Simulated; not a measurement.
## Moving the knobs of a GW run on AlAs (F-43m)

A base run on AlAs (F-43m), then changed inputs.

Calculated with an electronic-structure code; G0W0 on PBE, plane waves, PAW; PAW set soft_1.

### Step 1. The starting structure

The structure is cubic, space group F-43m (No. 216). The conventional cell has a = 5.661 Å, b = 5.661 Å, c = 5.661 Å, α = 90.00°, β = 90.00°, γ = 90.00°. Nearest to Al lie 4 As at 2.45 Å. Nearest to As lie 4 Al at 2.45 Å. Farther neighbours are not listed.

The cell and positions come from the Crystallography Open Database and are kept as given unless a step says otherwise.

### Step 2. The base run: 4×4×4 mesh, 102 empty bands, screening to 100 eV, PAW set soft_1 files

Now the one-shot GW correction: screening in the RPA, then the self-energy of the levels asked for. This step takes PAW set soft_1 files.

File input.yaml:

```yaml
crystal:
  lattice:
    - [0.0, 2.8304, 2.8304]
    - [2.8304, 0.0, 2.8304]
    - [2.8304, 2.8304, 0.0]
  atoms:
    - { symbol: Al, position: [0.0, 0.0, 0.0] }
    - { symbol: As, position: [0.25, 0.25, 0.25] }
kpoints:
  mp_grid: { grid: [4, 4, 4] }
hamiltonian:
  xc: pbe
  pseudopotentials: { kind: paw, paw: { folder: soft_1 } }
scf:
  occupations: { method: fixed }
gw:
  n_empty_bands: 102
  ecut_chi: 100
  qp_bands: [v2, c2]
  qp_kpoints: band_edges
  screening: { model: contour_deformation }
```

On the command line:

```
$ dft run input.yaml --threads 3 --pin off --max-ram 92160MiB --backend cuda --events-out ev --progress --plain --runs-dir out --devices 1 --max-vram 13GiB
```

Numbers of over 12 decimals in the logs are rounded to 6 here.

The program printed:

```text
GPUs: using 1 of 1 available (devices: 1).
Engine: dft, x86_64-unknown-linux-gnu
Pseudopotentials: kind: paw
Pseudopotential: Al, paw, valence charge 3, recommended cutoff 420 eV (normal), soft_1/Al.paw
Pseudopotential: As, paw, valence charge 15, recommended cutoff 420 eV (normal), soft_1/As.paw
Functional definition: PBE
  parameter kappa = 0.804
  parameter beta = 0.066725
  exchange = pbe_x(kappa = kappa, mu = beta*pi^2/3)
  correlation = pbe_c(beta = beta)
device memory: the entry about to start is reckoned to put 0.8 GiB on a device that reports 44.5 GiB free (of which the cap on the GPU budget leaves the run 13.0 GiB)
GPU FFT provider: cuFFT
GPU libraries: cuBLAS 13.8.2, cuFFT 12.4.0, cuSOLVER 12.3.4
Crystal: 2 atoms, lattice volume = 45.350 Å³
Basis set: ecut = 420 eV, 893 PW (Γ)
Bands: 13, of which v1, the nominal top of the filled ones, is band 9 counted from 1 (8 counted from 0)
Symmetry: 24 space group operations
Space group: F-43m (ITA 216), of the structure as read, at distance tolerance 3.6e-5 Å
k-points: 8 of 64 (time reversal used)
Non-local potential: Al, projectors of the file, l = 0: 2, l = 1: 2, l = 2: 1
Non-local potential: As, projectors of the file, l = 0: 2, l = 1: 2, l = 2: 3, l = 3: 1
PAW form: soft (Blöchl's): semilocal exchange-correlation on the pseudo side does not see the compensation charge
PAW one-centre angular grid: Al, 110 points (default); XC on 64 Gauss nodes
PAW one-centre angular grid: As, 590 points (default); XC on 64 Gauss nodes
Initial density: superposition of atomic densities (chi_scale 0.1, normalization cell, long waves kept (reshape's long-wave potential 0.00 eV rms))
Initial wavefunctions: pseudopotential atomic-orbital guess
GPU buffer pool allocated for 19683 grid points (all kernels)
GPU transforms: local potential and band sums: pruned to the plane-wave sphere, on 25×27×27
Functional: x = pbe(κ = 0.804, μ = 0.219515), c = pbe(β = 0.066725)
SCF iter   1: F=—  HF=-5394.641825 eV  |F-HF|=—  |Δ(HF+E_count)|=         —  Δρ=3.79e-2  dr2=7.48e-1  ethr=3.10e-3  ⟨swp⟩=4.4  Hψ=530  notcnv=0  defer=12
preconditioner: auto → none  [insulator: Δε(μ)=1.808 eV  Ē_g=10.031 eV  n_scr=14 (ndim 8)  ℏωp=15.6 eV  f_vac=0.000  ε∞_Penn≈3.4]
SCF iter   2: F=—  HF=-5394.506983 eV  |F-HF|=—  |Δ(HF+E_count)|=   1.35e-1  Δρ=1.74e-2  dr2=1.03e-1  ethr=3.10e-3  ⟨swp⟩=2.1  Hψ=198  notcnv=0  defer=9
SCF iter   3: F=—  HF=-5394.497754 eV  |F-HF|=—  |Δ(HF+E_count)|=   9.23e-3  Δρ=4.40e-3  dr2=9.99e-3  ethr=5.72e-4  ⟨swp⟩=3.0  Hψ=198  notcnv=0  defer=10
SCF iter   4: F=—  HF=-5394.495044 eV  |F-HF|=—  |Δ(HF+E_count)|=   2.71e-3  Δρ=8.69e-4  dr2=1.81e-4  ethr=5.55e-5  ⟨swp⟩=2.1  Hψ=197  notcnv=0  defer=12
[...]
E_nonlocal   = -383.223455
  E_hartree    = 1296.310002
  E_xc         = -108.461595
  E_vxc        = -103.407073  (∫ρ·V_xc dr)
  E_paw        = -2483.013144  (= ΣΔE_a)
  E_vpaw       = -115.983507  (= ΣTr[D̂ρ^β])
  E_aug_tail   = -0.000005  (compensation charges beyond the density's cutoff)
  E_ewald      = -1456.336059
  E_smearing   = -0.000000  (= −TS)
  E_closure    = 0.000000  (closes the sum)
  Σ components = -5394.495118   (vs F -5394.495118, Δ=0.00e0)
--- Band table (eV; the first three rows and the last of 8) ---
  k-point 0: bands = [... 5 lower, -5.7126, 6.1492, 6.1492, 6.1492, 8.1991, 10.4253, 10.4253, 10.4253]
  k-point 1: bands = [... 5 lower, -5.1349, 2.7612, 5.6700, 5.6700, 8.7571, 11.0479, 11.0479, 12.5997]
  k-point 2: bands = [... 5 lower, -4.2908, 0.5743, 5.3241, 5.3241, 8.2823, 10.8145, 10.8145, 13.8912]
  k-point 7: bands = [... 5 lower, -3.7075, 1.0546, 2.9705, 3.3229, 10.4642, 11.7859, 11.8398, 12.1983]
--- G₀W₀: contour deformation, 7 samples at zero and on the imaginary axis and 2 off it, 64 q-points, 102 empty bands' worth ---
  eigenvalues of the whole cell's RPA ε∞ on this k-mesh (on a slab, of 1 + 4πα/V) = 14.3297, 14.3297, 14.3297; static W/v taken at q = 0 is 0.069785
  bands read: the sum over 111 bands ends inside a degenerate multiplet in 3 slots, whose members it reads at an even weight; the widest, k=0: bands 110 to 112 (counted from 1) at 2/3 each
  gw.qp_kpoints: band_edges: 6 of 8 stored k-points solved, in 1 pass; an edge of the gap read off the rows below is read off those points alone
    valence top: of the k-points left out ik 5 came nearest to being solved in a further pass, in band 9 (counted from 1, as in the quasiparticle table): it holds the edge there only if its correction is more favourable than any solved in that band by at least 0.899 eV; those differ by 0.111 eV
    conduction bottom: of the k-points left out ik 5 came nearest to being solved in a further pass, in band 10 (counted from 1, as in the quasiparticle table): it holds the edge there only if its correction is more favourable than any solved in that band by at least 1.966 eV; those differ by 0.429 eV
    ik  band        ε_KS         Σx   Σc(E_QP)       V_xc       Z   E_QP_lin       E_QP  E_QP is
     0     8      6.1492   -15.9820     1.4805   -13.9400  0.7700     5.5839     5.5877  root
     0     9      6.1492   -15.9820     1.4805   -13.9400  0.7700     5.5839     5.5877  root
     0    10      8.1991    -9.3900    -4.0594   -13.8754  0.7804     8.6274     8.6252  root
     0    11     10.4253    -6.5894    -4.3781   -11.1964  0.7637    10.6551    10.6542  root
     1     8      5.6700   -15.8098     1.5921   -13.6355  0.7663     5.0834     5.0878  root
     1     9      5.6700   -15.8098     1.5921   -13.6355  0.7663     5.0834     5.0878  root
     1    10      8.7571    -7.8597    -4.0576   -12.2037  0.7778     9.0445     9.0434  root
     1    11     11.0479    -6.3397    -4.5501   -11.1055  0.7554    11.2644    11.2636  root
[...]
6     8      3.9746   -15.4786     2.1964   -12.6101  0.7472     3.2936     3.3025  root
     6     9      3.9746   -15.4786     2.1964   -12.6101  0.7472     3.2936     3.3025  root
     6    10      7.5705    -5.3767    -3.7330    -9.1070  0.7883     7.5678     7.5678  root
     6    11      8.4336    -6.3917    -3.8033   -10.2951  0.7851     8.5338     8.5337  root
[key lines of the parts left out:]
SCF converged after 7 iterations
Free energy (F): -5394.495118 eV
Fermi energy:    6.149239 eV
```

Wall time 8 s (1 × NVIDIA H100 80GB HBM3 (shared by 6 runs) with 3 threads of AMD EPYC 7R13 (Zen 3), shared host); peak memory 1 GiB.

Reading the cycles: dr2 is the Hartree energy of the density residual (eV), the measure of convergence; HF is the Harris–Foulkes estimate of the energy, which meets the free energy F at convergence.

Numbers from this step:

- bands summed: 111
- RPA ε∞ on this mesh (eigenvalues): 14.33, 14.33, 14.33
- plane waves in the screening matrix: 113
- q-points in the mesh: 64
- G0W0 gap on the mesh: 1.980 eV
- k of the valence top: 0, 0, 0
- k of the conduction bottom: 0, -0.5, -0.5
- starting gap on the mesh: 1.421 eV
- Z at the valence top: 0.7700
- Z at the conduction bottom: 0.7883
- least direct G0W0 gap on the computed points: 3.037 eV

The gap on the mesh goes from 1.42 eV to 1.98 eV, a correction of +0.56 eV. Between the two edge states, bare exchange in place of the xc potential would open the gap by 5.77 eV, and correlation takes back 5.21 eV.

### Step 3. Variant: norm-conserving files, smooth pair densities

This step: G0W0 on PBE, plane waves, norm-conserving pseudopotentials.

input.yaml, the sections that differ from step 2:

```yaml
hamiltonian:
  xc: pbe
  pseudopotentials: { kind: nc }
gw:
  n_empty_bands: 73
  ecut_chi: 80
  qp_bands: [v2, c2]
  qp_kpoints: band_edges
  screening: { model: contour_deformation }
  pair_densities: pseudo
# crystal, kpoints, scf: as in step 2
```

The program printed:

```text
GPUs: using 1 of 1 available (devices: 1).
[...]
GPU FFT provider: cuFFT
GPU libraries: cuBLAS 13.8.2, cuFFT 12.4.0, cuSOLVER 12.3.4
Crystal: 2 atoms, lattice volume = 45.350 Å³
Basis set: ecut = 1142.878222 eV, 3943 PW (Γ)
Bands: 13, of which v1, the nominal top of the filled ones, is band 9 counted from 1 (8 counted from 0)
[... 1 set-up line as in the run before ...]
[...]
k-points: 8 of 64 (time reversal used)
[...]
GPU buffer pool allocated for 91125 grid points (all kernels)
[...]
SCF iter   1: F=—  HF=-3054.506847 eV  |F-HF|=—  |Δ(HF+E_count)|=         —  Δρ=3.81e-2  dr2=7.13e-1  ethr=3.10e-3  ⟨swp⟩=5.4  Hψ=558  notcnv=0  defer=12
[...]
SCF iter   6: F=-3054.360773 eV  HF=-3054.360773 eV  |F-HF|=2.90e-8  |Δ(HF+E_count)|=   1.95e-6  Δρ=1.09e-5  dr2=2.74e-8  ethr=5.56e-10  ⟨swp⟩=6.5  Hψ=578  notcnv=0
SCF 1 converged in 6 iterations: F = -3054.360773 eV  dr2 = 2.74e-8
[...]
0     8      6.5371   -15.3589     1.9457   -12.4695  0.7711     5.5816     5.5935  root
     0     9      6.5371   -15.3589     1.9457   -12.4695  0.7711     5.5816     5.5935  root
     0    10      8.5743    -7.5858    -3.8939   -11.5319  0.7802     8.6265     8.6265  root
     0    11     10.8081    -4.8715    -4.3540    -9.4297  0.7631    11.0130    11.0123  root
     1     8      6.0562   -15.0855     2.0192   -12.1316  0.7671     5.1091     5.1215  root
     1     9      6.0562   -15.0855     2.0192   -12.1316  0.7671     5.1091     5.1215  root
     1    10      9.1354    -6.1283    -3.9650   -10.2018  0.7776     9.2441     9.2439  root
     1    11     11.4336    -4.8479    -4.4953    -9.5210  0.7557    11.6121    11.6114  root
[...]
6     8      4.3579   -14.7026     2.5465   -11.2067  0.7475     3.3903     3.4085  root
     6     9      4.3579   -14.7026     2.5465   -11.2067  0.7475     3.3903     3.4085  root
     6    10      7.9554    -4.5930    -3.7170    -8.3089  0.7884     7.9544     7.9544  root
     6    11      8.8191    -5.0855    -3.7677    -8.9744  0.7854     8.9405     8.9403  root
[key lines of the parts left out:]
SCF converged after 6 iterations
Free energy (F): -3054.360773 eV
Fermi energy:    6.537056 eV
```

Wall time 7.4 s (1 × NVIDIA H100 80GB HBM3 (shared by 6 runs) with 3 threads); peak memory 0.95 GiB.

The G0W0 gap on the mesh is 2.361 eV.

Against the base:

```csv
setting,base,variant
files,PAW set soft_1,norm-conserving
empty bands,102,73
screening cutoff (eV),100,80
pair densities,-,pseudo
```

```csv
quantity,variant,base
starting gap on the mesh,1.418,1.421
G0W0 gap on the mesh,2.361,1.980
least direct G0W0 gap on the computed points,3.033,3.037
Z at the valence top,0.771,0.770
Z at the conduction bottom,0.788,0.788
```

### Step 4. Variant: fewer bands

This step: G0W0 on PBE, plane waves, PAW; PAW set soft_1.

input.yaml, the sections that differ from step 3:

```yaml
hamiltonian:
  xc: pbe
  pseudopotentials: { kind: paw, paw: { folder: soft_1 } }
gw:
  n_empty_bands: 51
  ecut_chi: 60
  qp_bands: [v2, c2]
  qp_kpoints: band_edges
  screening: { model: contour_deformation }
# crystal, kpoints, scf: as in step 3
```

The program printed:

```text
GPUs: using 1 of 1 available (devices: 1).
[...]
GPU FFT provider: cuFFT
GPU libraries: cuBLAS 13.8.2, cuFFT 12.4.0, cuSOLVER 12.3.4
Crystal: 2 atoms, lattice volume = 45.350 Å³
Basis set: ecut = 420 eV, 893 PW (Γ)
Bands: 13, of which v1, the nominal top of the filled ones, is band 9 counted from 1 (8 counted from 0)
[... 1 set-up line as in the run before ...]
[...]
k-points: 8 of 64 (time reversal used)
[...]
GPU buffer pool allocated for 19683 grid points (all kernels)
[...]
SCF iter   1: F=—  HF=-5394.641825 eV  |F-HF|=—  |Δ(HF+E_count)|=         —  Δρ=3.79e-2  dr2=7.48e-1  ethr=3.10e-3  ⟨swp⟩=4.4  Hψ=530  notcnv=0  defer=12
[...]
SCF iter   7: F=-5394.495118 eV  HF=-5394.495118 eV  |F-HF|=1.27e-9  |Δ(HF+E_count)|=   2.49e-7  Δρ=1.66e-6  dr2=1.59e-9  ethr=5.56e-10  ⟨swp⟩=4.6  Hψ=473  notcnv=0
SCF 1 converged in 7 iterations: F = -5394.495118 eV  dr2 = 1.59e-9
[...]
0     8      6.1492   -15.9820     1.7544   -13.9400  0.7725     5.8607     5.8616  root
     0     9      6.1492   -15.9820     1.7544   -13.9400  0.7725     5.8607     5.8616  root
     0    10      8.1991    -9.3900    -3.8550   -13.8754  0.7814     8.8346     8.8295  root
     0    11     10.4253    -6.5894    -4.2424   -11.1964  0.7643    10.7922    10.7900  root
     1     8      5.6700   -15.8098     1.8470   -13.6355  0.7684     5.3414     5.3428  root
     1     9      5.6700   -15.8098     1.8470   -13.6355  0.7684     5.3414     5.3428  root
     1    10      8.7571    -7.8597    -3.8990   -12.2037  0.7786     9.2047     9.2021  root
     1    11     11.0479    -6.3397    -4.4092   -11.1055  0.7566    11.4071    11.4045  root
[...]
6     8      3.9746   -15.4786     2.3987   -12.6101  0.7487     3.5009     3.5048  root
     6     9      3.9746   -15.4786     2.3987   -12.6101  0.7487     3.5009     3.5048  root
     6    10      7.5705    -5.3767    -3.6361    -9.1070  0.7886     7.6648     7.6647  root
     6    11      8.4336    -6.3917    -3.6872   -10.2951  0.7857     8.6503     8.6498  root
[key lines of the parts left out:]
SCF converged after 7 iterations
Free energy (F): -5394.495118 eV
Fermi energy:    6.149239 eV
```

Run time: 10 s. Hardware: 1 × NVIDIA H100 80GB HBM3 (shared by 6 runs) with 3 threads; peak memory 0.99 GiB.

Against the base:

```csv
setting,base,variant
empty bands,102,51
screening cutoff (eV),100,60
```

```csv
quantity,variant,base
starting gap on the mesh,1.421,1.421
G0W0 gap on the mesh,1.803,1.980
least direct G0W0 gap on the computed points,2.968,3.037
Z at the valence top,0.772,0.770
Z at the conduction bottom,0.789,0.788
```

### Step 5. Variant: other PAW set

This step: G0W0 on PBE, plane waves, PAW.

input.yaml, the sections that differ from step 4:

```yaml
hamiltonian:
  xc: pbe
  pseudopotentials: { kind: paw, source: dft }
gw:
  n_empty_bands: 102
  ecut_chi: 100
  qp_bands: [v2, c2]
  qp_kpoints: band_edges
  screening: { model: contour_deformation }
# crystal, kpoints, scf: as in step 4
```

The program printed:

```text
GPUs: using 1 of 1 available (devices: 1).
[...]
GPU FFT provider: cuFFT
GPU libraries: cuBLAS 13.8.2, cuFFT 12.4.0, cuSOLVER 12.3.4
Crystal: 2 atoms, lattice volume = 45.350 Å³
Basis set: ecut = 900 eV, 2733 PW (Γ)
Bands: 17, of which v1, the nominal top of the filled ones, is band 13 counted from 1 (12 counted from 0)
[... 1 set-up line as in the run before ...]
[...]
k-points: 8 of 64 (time reversal used)
[...]
GPU buffer pool allocated for 64000 grid points (all kernels)
[...]
SCF iter   1: F=—  HF=-7288.287397 eV  |F-HF|=—  |Δ(HF+E_count)|=         —  Δρ=4.51e-2  dr2=6.89e-1  ethr=3.10e-3  ⟨swp⟩=5.1  Hψ=632  notcnv=0  defer=8
[...]
SCF iter   7: F=-7288.114542 eV  HF=-7288.114542 eV  |F-HF|=3.08e-9  |Δ(HF+E_count)|=   2.63e-7  Δρ=4.19e-6  dr2=5.42e-9  ethr=3.85e-10  ⟨swp⟩=6.9  Hψ=736  notcnv=0
SCF 1 converged in 7 iterations: F = -7288.114542 eV  dr2 = 5.42e-9
[...]
0    12      7.1209   -15.9833     1.4680   -13.9492  0.7709     6.5509     6.5548  root
     0    13      7.1209   -15.9833     1.4680   -13.9492  0.7709     6.5509     6.5548  root
     0    14      9.1670    -9.3480    -4.1051   -13.8324  0.7815     9.5481     9.5464  root
     0    15     11.3922    -6.6041    -4.4158   -11.2154  0.7651    11.5883    11.5877  root
     1    12      6.6402   -15.8154     1.5789   -13.6470  0.7672     6.0462     6.0507  root
     1    13      6.6402   -15.8154     1.5789   -13.6470  0.7672     6.0462     6.0507  root
     1    14      9.7240    -7.8377    -4.1044   -12.1864  0.7790     9.9691     9.9683  root
     1    15     12.0178    -6.3492    -4.5857   -11.1227  0.7564    12.2063    12.2056  root
[...]
6    12      4.9423   -15.4945     2.1843   -12.6281  0.7482     4.2511     4.2601  root
     6    13      4.9423   -15.4945     2.1843   -12.6281  0.7482     4.2511     4.2601  root
     6    14      8.5398    -5.3823    -3.7551    -9.1196  0.7893     8.5220     8.5220  root
     6    15      9.4030    -6.3725    -3.8474   -10.2891  0.7861     9.4722     9.4721  root
[key lines of the parts left out:]
SCF converged after 7 iterations
Free energy (F): -7288.114542 eV
Fermi energy:    7.120916 eV
```

Run time: 15 s. Hardware: 1 × NVIDIA H100 80GB HBM3 (shared by 6 runs) with 3 threads; peak memory 1.1 GiB.

The G0W0 gap on the mesh is 1.967 eV.

Against the base:

```csv
setting,base,variant
files,PAW set soft_1,hard PAW
```

```csv
quantity,variant,base
starting gap on the mesh,1.419,1.421
G0W0 gap on the mesh,1.967,1.980
least direct G0W0 gap on the computed points,2.992,3.037
Z at the valence top,0.771,0.770
Z at the conduction bottom,0.789,0.788
```

### Step 6. Outcome

```json
{
 "base": "1.98 eV, 8 s",
 "norm-conserving files, smooth pair densities": "2.36 eV, 7.4 s",
 "fewer bands": "1.80 eV, 10 s",
 "other PAW set": "1.97 eV, 15 s"
}
```

What this shows: Norm-conserving files, smooth pair densities: the gap moves by +0.38 eV (the plane-wave cutoff goes from 420 to 1142.88 eV). The variant differs from the base in files, empty bands, screening cutoff and pair densities together, so the change can't be laid to one of them. Fewer bands: the gap moves by −0.18 eV; such settings are too crude to quote. The variant differs from the base in empty bands and screening cutoff together, so the change can't be laid to one of them. Other PAW set: the gap moves by −0.01 eV (the plane-wave cutoff goes from 420 to 900 eV). All runs here use a coarse mesh and modest cutoffs; they test settings and are not final values. The 4×4×4 mesh is coarse for this cell (its supercell is 16 Å along the shortest edge). The RPA ε∞ on it, from the PBE start, is 14.33; such meshes misread the long-range screening, most where the gap is narrow. The many-body steps are scalar-relativistic: spin-orbit coupling is not in them.

[Paths, hosts, dates, memory and timing lines, banners, echoed tables and standing remarks are left out of the program output.]

[Logs are printed without paths, hosts, clocks, repeated set-up lines and the standing remarks that a program may print on its own settings, such as how far it seeks lower states.]

[Runs of the session that timed out or met a known fault of the program may be left out.]

[Cells called generated may have been cut or substituted from an entry of the Crystallography Open Database or the Materials Project.]

[Hosts, paths, dates, database ids (printed as entryN), source tags and the programs' standing remarks are cut or masked in the printed files.]
